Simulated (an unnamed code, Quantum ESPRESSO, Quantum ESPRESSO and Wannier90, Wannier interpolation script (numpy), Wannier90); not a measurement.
**Ni: intrinsic Hall effects**

How large a transverse current does the Berry curvature of Ni drive, and how does it follow the filling?

Calculated with Quantum ESPRESSO and Wannier90; PBE, plane waves, spinors with spin–orbit coupling; Wannier interpolation.

**What experiment says.** Anomalous Hall conductivity: -646 S/cm (counted along the magnetisation); bulk nickel, as quoted in X. Wang, D. Vanderbilt, J. R. Yates and I. Souza, arXiv:0708.0858 (2007), Table II.

## Step 1: The structure

It takes space group Fm-3m (No. 225, cubic). Conventional cell: a = 3.524 Å, b = 3.524 Å, c = 3.524 Å, α = 90.00°, β = 90.00°, γ = 90.00°. Ni has 12 Ni at 2.49 Å nearest.

Coordinates:

```cif
data_structure
_symmetry_space_group_name_H-M 'P 1'
_symmetry_Int_Tables_number 1
_cell_length_a 2.4918
_cell_length_b 2.4918
_cell_length_c 2.4918
_cell_angle_alpha 60.000
_cell_angle_beta 60.000
_cell_angle_gamma 60.000
_cell_volume 10.94
loop_
_atom_site_label
_atom_site_type_symbol
_atom_site_fract_x
_atom_site_fract_y
_atom_site_fract_z
_atom_site_occupancy
Ni1 Ni 0.00000 0.00000 0.00000 1
```

The cell is taken from the Crystallography Open Database. 

## Step 2: Self-consistent run

Without spin–orbit coupling the anomalous Hall conductivity of a collinear magnet vanishes, so the run uses two-component states. It also sets the energy scale for the windows of the Wannier step. With the coupling on, the direction of the moments lowers the symmetry and decides which components may be finite.

Starting order: parallel moments, majority spin along (0.00, 0.00, 1.00).

scf.in reads:

```
&control
  calculation = 'scf', prefix = 'w', outdir = './tmp', pseudo_dir = './pseudo'
/
&system
  ibrav = 0, nat = 1, ntyp = 1
  ecutwfc = 83
  occupations = 'smearing', smearing = 'fd', degauss = 0.003675
  nbnd = 29
  noncolin = .true., lspinorb = .true.
  starting_magnetization(1) = 0.067, angle1(1) = 0.0000, angle2(1) = 0.0000
/
&electrons
  conv_thr = 1e-09, mixing_beta = 0.4, mixing_mode = 'plain', electron_maxstep = 100
/
CELL_PARAMETERS angstrom
 0.00000000 1.76193500 1.76193500
 1.76193500 0.00000000 1.76193500
 1.76193500 1.76193500 0.00000000
ATOMIC_SPECIES
 Ni 1.0 Ni.upf
ATOMIC_POSITIONS crystal
 Ni 0.00000000 0.00000000 0.00000000
K_POINTS automatic
 10 10 10 0 0 0
```

Started as:

```console
OMP_NUM_THREADS=1 mpirun -n 16 pw.x -nk 8 -in scf.in > scf.out
```

Log:

```text
[excerpt: banner, timings and solver notes left out]
Program PWSCF v.7.5 starts
     bravais-lattice index     =            0
     lattice parameter (alat)  =       4.7087  a.u.
     unit-cell volume          =      73.8238 (a.u.)^3
     number of atoms/cell      =            1
     number of atomic types    =            1
     number of electrons       =        18.00
     number of Kohn-Sham states=           29
     kinetic-energy cutoff     =      83.0000  Ry
     charge density cutoff     =     332.0000  Ry
     scf convergence threshold =      1.0E-09
     mixing beta               =       0.4000
     number of iterations used =            8  plain     mixing
     Exchange-correlation= PBE
                           (   1   4   3   4   0   0   0)
     Noncollinear calculation with spin-orbit
     celldm(1)=   4.708730  celldm(2)=   0.000000  celldm(3)=   0.000000
     celldm(4)=   0.000000  celldm(5)=   0.000000  celldm(6)=   0.000000
     crystal axes: (cart. coord. in units of alat)
               a(1) = (   0.000000   0.707107   0.707107 )
               a(2) = (   0.707107   0.000000   0.707107 )
               a(3) = (   0.707107   0.707107   0.000000 )
     reciprocal axes: (cart. coord. in units 2 pi/alat)
               b(1) = ( -0.707107  0.707107  0.707107 )
               b(2) = (  0.707107 -0.707107  0.707107 )
               b(3) = (  0.707107  0.707107 -0.707107 )
     PseudoPot. # 1 for Ni read from file:
     ./pseudo/Ni.upf
     Pseudo is Norm-conserving + core correction, Zval = 18.0
     Generated using ONCVPSP code by D. R. Hamann
     atomic species   valence    mass     pseudopotential
     Ni               18.00     1.00000     Ni( 1.00)
     16 Sym. Ops., with inversion, found
   Cartesian axes
     site n.     atom                  positions (alat units)
         1        Ni     tau(   1) = (   0.0000000   0.0000000   0.0000000  )
     number of k points=   102  Fermi-Dirac smearing, width (Ry)=  0.0037
     Number of k-points >= 100: set verbosity='high' to print them.
     Dense  grid:     7631 G-vectors     FFT dimensions: (  27,  27,  27)
     Estimated max dynamical RAM per process >      18.71 MB
     Estimated total dynamical RAM >     247.22 MB
     Generating pointlists ...
     new r_m :   0.4125 (alat units)  1.9424 (a.u.) for type    1
     Initial potential from superposition of free atoms
     starting charge      17.9998, renormalised to      18.0000
 ==============================================================================
[... cut ...]
     iteration #  8     ecut=    83.00 Ry     beta= 0.40
     total energy              =    -335.53391388 Ry
     estimated scf accuracy    <       0.00000005 Ry
     total magnetization       =     0.00    -0.00     0.72 Bohr mag/cell
     absolute magnetization    =     0.82 Bohr mag/cell
     iteration #  9     ecut=    83.00 Ry     beta= 0.40
     total energy              =    -335.53391388 Ry
     estimated scf accuracy    <       0.00000001 Ry
     total magnetization       =    -0.00     0.00     0.72 Bohr mag/cell
     absolute magnetization    =     0.82 Bohr mag/cell
     iteration # 10     ecut=    83.00 Ry     beta= 0.40
 ==============================================================================
     atom number    1 relative position :    0.0000   0.0000   0.0000
     charge :    16.704353  (integrated on a sphere of radius 0.412)
     magnetization :         -0.000000   -0.000000    0.763814
     magnetization/charge:   -0.000000   -0.000000    0.045725
     polar coord.: r, theta, phi [deg] :     0.763814    0.000000  360.000000
 ==============================================================================
     End of self-consistent calculation
     Number of k-points >= 100: set verbosity='high' to print the bands.
     the Fermi energy is    18.5048 ev
!    total energy              =    -335.53391388 Ry
     estimated scf accuracy    <          3.6E-10 Ry
     smearing contrib. (-TS)   =      -0.00094965 Ry
     internal energy E=F+TS    =    -335.53296424 Ry
     The total energy is F=E-TS. E is the sum of the following terms:
     one-electron contribution =    -163.07372740 Ry
     hartree contribution      =      93.45520229 Ry
     xc contribution           =     -42.83859751 Ry
     ewald contribution        =    -223.07584162 Ry
     total magnetization       =    -0.00    -0.00     0.72 Bohr mag/cell
     absolute magnetization    =     0.82 Bohr mag/cell
     convergence has been achieved in  10 iterations
     XML data file, charge density, pseudopotentials, collected wavefunctions
     Called by init_run:
     Called by electrons:
     Called by c_bands:
     Called by *egterg:
     Called by h_psi:
                                        0.00s GPU  (     519 calls)
     General routines
     Parallel routines
=------------------------------------------------------------------------------=
   JOB DONE.
=------------------------------------------------------------------------------=
=------------------------------------------------------------------------------=
   JOB DONE.
=------------------------------------------------------------------------------=
```

The job ended after 16 s (16 MPI ranks of Arm Neoverse N1, shared host; 4.1 min of CPU time).

Numbers from this step:

```yaml
fermi_energy: 18.50 eV
magnetization: 0, 0, 0.72 μB
absolute_magnetization: 0.82 μB
```

Spin moment in the sphere by atom:

```tsv
atom	x (μB)	y (μB)	z (μB)	size
Ni1	0.000	0.000	0.764	0.764
```

The run ends ferromagnetic, in the typed pattern.

## Step 3: Reference path

A path that lies mostly off the mesh serves as the test of the interpolation.

bands.in reads:

```
&control
  calculation = 'bands', prefix = 'w', outdir = './tmp', pseudo_dir = './pseudo', verbosity = 'low'
/
&system
  ibrav = 0, nat = 1, ntyp = 1
  ecutwfc = 83
  occupations = 'smearing', smearing = 'fd', degauss = 0.003675
  nbnd = 29
  noncolin = .true., lspinorb = .true.
  starting_magnetization(1) = 0.067, angle1(1) = 0.0000, angle2(1) = 0.0000
/
&electrons
  conv_thr = 1e-09, mixing_beta = 0.4, mixing_mode = 'plain', electron_maxstep = 100, diago_full_acc = .true.
/
CELL_PARAMETERS angstrom
 0.00000000 1.76193500 1.76193500
 1.76193500 0.00000000 1.76193500
 1.76193500 1.76193500 0.00000000
ATOMIC_SPECIES
 Ni 1.0 Ni.upf
ATOMIC_POSITIONS crystal
 Ni 0.00000000 0.00000000 0.00000000
K_POINTS crystal_b
6
 0.00000000 0.00000000 0.00000000 10
 0.50000000 0.00000000 0.50000000 10
 0.62500000 0.25000000 0.62500000 10
 0.37500000 0.37500000 0.75000000 10
 0.00000000 0.00000000 0.00000000 10
 0.50000000 0.50000000 0.50000000 10
```

Started as:

```console
OMP_NUM_THREADS=1 mpirun -n 16 pw.x -nk 8 -in bands.in > bands.out
```

Log:

```text
[excerpt: banner, timings and solver notes left out]
[banner, memory and clock lines left out]
     bravais-lattice index     =            0
     lattice parameter (alat)  =       4.7087  a.u.
     unit-cell volume          =      73.8238 (a.u.)^3
     number of atoms/cell      =            1
     number of atomic types    =            1
     number of electrons       =        18.00
     number of Kohn-Sham states=           29
     kinetic-energy cutoff     =      83.0000  Ry
     charge density cutoff     =     332.0000  Ry
     Exchange-correlation= PBE
[...]
17.7466  17.7676  18.6221  18.6690  24.6290  25.0594  40.4321  40.5918
    42.8521  42.8956  43.0873  43.1288  45.7129
          k = 0.3536 0.3536 0.3536 (   960 PWs)   bands (ev):
   -85.2010 -84.3782 -46.8661 -46.5862 -44.8941 -44.5088 -44.2373 -43.9845
    13.5475  14.0639  15.9088  16.0053  16.6770  16.7687  17.7387  17.7940
    18.0315  18.1105  18.6580  18.7053  24.0026  24.4929  40.3513  40.5126
    42.8305  42.8716  43.0791  43.1180  45.5357
     XML data file, pseudopotentials, collected wavefunctions
                                        0.00s GPU  (     329 calls)
                                        0.00s GPU  (     329 calls)
```

The job ended after 6.6 s (16 MPI ranks).

## Step 4: Non-self-consistent run

This interface needs every point of a uniform mesh, without symmetry, and many empty states for the outer window.

nscf.in reads:

```
&control
  calculation = 'nscf', prefix = 'w', outdir = './tmp', pseudo_dir = './pseudo', verbosity = 'low'
/
&system
  ibrav = 0, nat = 1, ntyp = 1
  ecutwfc = 83
  occupations = 'smearing', smearing = 'fd', degauss = 0.003675
  nbnd = 46
  noncolin = .true., lspinorb = .true.
  starting_magnetization(1) = 0.067, angle1(1) = 0.0000, angle2(1) = 0.0000
  nosym = .true., noinv = .true.
/
&electrons
  conv_thr = 1e-09, mixing_beta = 0.4, mixing_mode = 'plain', electron_maxstep = 100, diago_full_acc = .true.
/
CELL_PARAMETERS angstrom
 0.00000000 1.76193500 1.76193500
 1.76193500 0.00000000 1.76193500
 1.76193500 1.76193500 0.00000000
ATOMIC_SPECIES
 Ni 1.0 Ni.upf
ATOMIC_POSITIONS crystal
 Ni 0.00000000 0.00000000 0.00000000
K_POINTS crystal
343
 0.0000000000 0.0000000000 0.0000000000 0.00291545
 0.0000000000 0.0000000000 0.1428571429 0.00291545
 0.0000000000 0.0000000000 0.2857142857 0.00291545
 ... (the rest of the uniform mesh)
```

Started as:

```console
OMP_NUM_THREADS=1 mpirun -n 16 pw.x -nk 8 -in nscf.in > nscf.out
```

Log:

```text
[excerpt: banner, timings and solver notes left out]
[banner, memory and clock lines left out]
     bravais-lattice index     =            0
     lattice parameter (alat)  =       4.7087  a.u.
     unit-cell volume          =      73.8238 (a.u.)^3
     number of atoms/cell      =            1
     number of atomic types    =            1
     number of electrons       =        18.00
     number of Kohn-Sham states=           46
     kinetic-energy cutoff     =      83.0000  Ry
     charge density cutoff     =     332.0000  Ry
[...]
new r_m :   0.4125 (alat units)  1.9424 (a.u.) for type    1
     The potential is recalculated from file :
     ./tmp/w.save/charge-density
     Starting wfcs are   20 randomized atomic wfcs +   26 random wfcs
     Band Structure Calculation
     End of band structure calculation
     Number of k-points >= 100: set verbosity='high' to print the bands.
     the Fermi energy is    18.5343 ev
     (compare with:    18.5048 eV, computed in scf)
     XML data file, pseudopotentials, collected wavefunctions
                                        0.00s GPU  (    1127 calls)
                                        0.00s GPU  (    1127 calls)
```

It took 47 s on 16 MPI ranks.

## Step 5: The interface to Wannier90

Overlaps between neighbouring points give spreads and the position operator; the spin matrices serve the spin current.

pw2wan.in reads:

```
&inputpp
  outdir = './tmp', prefix = 'w', seedname = 'w'
  write_mmn = .true., write_amn = .true., write_spn = .true., spn_formatted = .true., write_uHu = .true.
/
```

Started as:

```console
OMP_NUM_THREADS=1 mpirun -n 16 pw2wannier90.x -in pw2wan.in > pw2wannier90.out
```

Log:

```text
[excerpt: banner, timings and solver notes left out]
[banner, memory and clock lines left out]
     Reading nscf_save data
     ./tmp/w.save/
     IMPORTANT: XC functional enforced from input :
     Exchange-correlation= PBE
                           (   1   4   3   4   0   0   0)
     Any further DFT definition will be discarded
     Please, verify this is what you really want
     Reading collected, re-writing distributed wavefunctions
      Spin CASE ( non-collinear )
  Wannier mode is: standalone
  -----------------
  *** Reading nnkp
  -----------------
[...]
0.000000    0.000000    0.000000  0  1  1    1.000000
    0.000000    0.000000    0.000000  1  1  1    1.000000
[... cut ...]
  MMN calculated
  ------------------
  *** Compute  Spin
  ------------------
  Number of local k points =      343
     341     342     343
  SPIN calculated
  ----------------
  *** Compute Orb
  ----------------
  *** Compute  uHu
  Number of local k points =      343
     341     342     343
  uHu calculated
  *** SHC terms are not computed
  ----------------
  *** Write bands
  ----------------
  *** Plot info is not printed
  *** Parity info is not printed
  ------------
  *** Stop pp
  ------------
     Internal routines:
     Internal routines:
```

Wall time 58 s (16 MPI ranks); 15 min of CPU time.

## Step 6: Subspace and localisation

Wannier90 first disentangles the subspace, then fixes the gauge.

w.win reads:

```
num_wann = 18
num_bands = 38
exclude_bands = 1-8
dis_win_max = 59.91
dis_froz_max = 21.5
dis_num_iter = 200
dis_conv_tol = 1e-7
dis_mix_ratio = 0.8
num_iter = 200
conv_tol = 1e-6
conv_window = 4
num_print_cycles = 50
guiding_centres = true
spinors = true
spn_formatted = true
write_u_matrices = true
begin projections
f=0.000000,0.000000,0.000000:s;p;d
end projections
begin unit_cell_cart
ang
 0.00000000 1.76193500 1.76193500
 1.76193500 0.00000000 1.76193500
 1.76193500 1.76193500 0.00000000
end unit_cell_cart
begin atoms_frac
Ni 0.00000000 0.00000000 0.00000000
end atoms_frac
mp_grid = 7 7 7
begin kpoints
 0.0000000000 0.0000000000 0.0000000000
 0.0000000000 0.0000000000 0.1428571429
 0.0000000000 0.0000000000 0.2857142857
 ... (the rest of the uniform mesh)
end kpoints
```

Started as:

```console
OMP_NUM_THREADS=1 mpirun -n 16 wannier90.x w > wannier90.out
```

Log:

```text
[excerpt: banners, tables of k-points and intermediate centres left out]
                                    SYSTEM
                                    ------
                              Lattice Vectors (Ang)
                    a_1     0.000000   1.761935   1.761935
                    a_2     1.761935   0.000000   1.761935
                    a_3     1.761935   1.761935   0.000000
                   Unit Cell Volume:      10.93955  (Ang^3)
                        Reciprocal-Space Vectors (Ang^-1)
                    b_1    -1.783035   1.783035   1.783035
                    b_2     1.783035  -1.783035   1.783035
                    b_3     1.783035   1.783035  -1.783035
 *----------------------------------------------------------------------------*
 |   Site       Fractional Coordinate          Cartesian Coordinate (Ang)     |
 +----------------------------------------------------------------------------+
 | ni   1   0.00000   0.00000   0.00000   |    0.00000   0.00000   0.00000    |
 *----------------------------------------------------------------------------*
                                ------------
                                K-POINT GRID
                                ------------
             Grid size =  7 x  7 x  7      Total points =  343
 *---------------------------------- MAIN ------------------------------------*
 |  Number of Wannier Functions               :                18             |
 |  Number of Objective Wannier Functions     :                18             |
 |  Number of input Bloch states              :                38             |
 |  Output verbosity (1=low, 5=high)          :                 1             |
[... cut ...]
[... further iterations ...]
             <<<      Delta < 1.000E-07  over  3 iterations     >>>
             <<< Disentanglement convergence criteria satisfied >>>
        Final Omega_I    10.50089957 (Ang^2)
 +----------------------------------------------------------------------------+
 Writing checkpoint file w.chk... done
 *------------------------------- WANNIERISE ---------------------------------*
[... further iterations ...]
 +--------------------------------------------------------------------+<-- CONV
 Initial State
      0     0.201E+02     0.0000000000       20.1290313409       1.50  <-- CONV
      1    -0.249E+01     0.3781027054       17.6377645943       1.52  <-- CONV
             <<<     Delta < 1.000E-06  over  4 iterations     >>>
             <<< Wannierisation convergence criteria satisfied >>>
 Final State
  WF centre and spread    1  (  0.000000,  0.000000, -0.000000 )     1.38257650
  WF centre and spread    2  ( -0.000000,  0.000000,  0.000000 )     1.39424812
  WF centre and spread    3  ( -0.000000,  0.000000,  0.000000 )     1.71429876
  WF centre and spread    4  ( -0.000000,  0.000000, -0.000000 )     1.72946472
  WF centre and spread    5  ( -0.000000,  0.000000,  0.000000 )     1.71428501
  WF centre and spread    6  (  0.000000, -0.000000, -0.000000 )     1.72949286
  WF centre and spread    7  (  0.000000, -0.000000, -0.000000 )     1.71428501
  WF centre and spread    8  (  0.000000, -0.000000,  0.000000 )     1.72949286
  WF centre and spread    9  ( -0.000000,  0.000000,  0.000000 )     0.39952425
  WF centre and spread   10  (  0.000000, -0.000000,  0.000000 )     0.40954575
  WF centre and spread   11  (  0.000000, -0.000000, -0.000000 )     0.39683812
  WF centre and spread   12  ( -0.000000, -0.000000,  0.000000 )     0.41009314
  WF centre and spread   13  ( -0.000000,  0.000000, -0.000000 )     0.39683812
  WF centre and spread   14  (  0.000000, -0.000000, -0.000000 )     0.41009314
  WF centre and spread   15  ( -0.000000,  0.000000,  0.000000 )     0.39952137
  WF centre and spread   16  ( -0.000000, -0.000000, -0.000000 )     0.40955062
  WF centre and spread   17  (  0.000000,  0.000000, -0.000000 )     0.39684437
  WF centre and spread   18  ( -0.000000, -0.000000, -0.000000 )     0.41009087
  Sum of centres and spreads (  0.000000, -0.000000, -0.000000 )    17.14708358
         Spreads (Ang^2)       Omega I      =    10.500899566
        ================       Omega D      =     0.000035176
                               Omega OD     =     6.646148842
    Final Spread (Ang^2)       Omega Total  =    17.147083584
 Writing checkpoint file w.chk... done
 *---------------------------------------------------------------------------*
 |                               PLOTTING                                    |
 *---------------------------------------------------------------------------*
 *===========================================================================*
 *===========================================================================*
 All done: wannier90 exiting
```

Numbers from this step:

| Property | Result |
| --- | --- |
| gauge-invariant spread | 10.50 Å² |
| diagonal spread | 3.52e-5 Å² |
| off-diagonal spread | 6.646 Å² |
| total spread | 17.15 Å² |

(Continued in part 2 of 3.)

[Logs and program files are shortened in this print: banners, set-up blocks, solver, clock and traceback lines can be left out without a mark of their own.]

[Logs are printed without paths, hosts, clocks, repeated set-up lines and the standing remarks that a program may print on its own settings, such as how far it seeks lower states.]

[Hosts, paths, dates, database ids (printed as entryN), source tags and the programs' standing remarks are cut or masked in the printed files.]

[Where a cell is said to come from a database of computed structures, the database is the Materials Project.]

[Lattice constants of own cells that a recipe calls measured were typed without a cited source.]
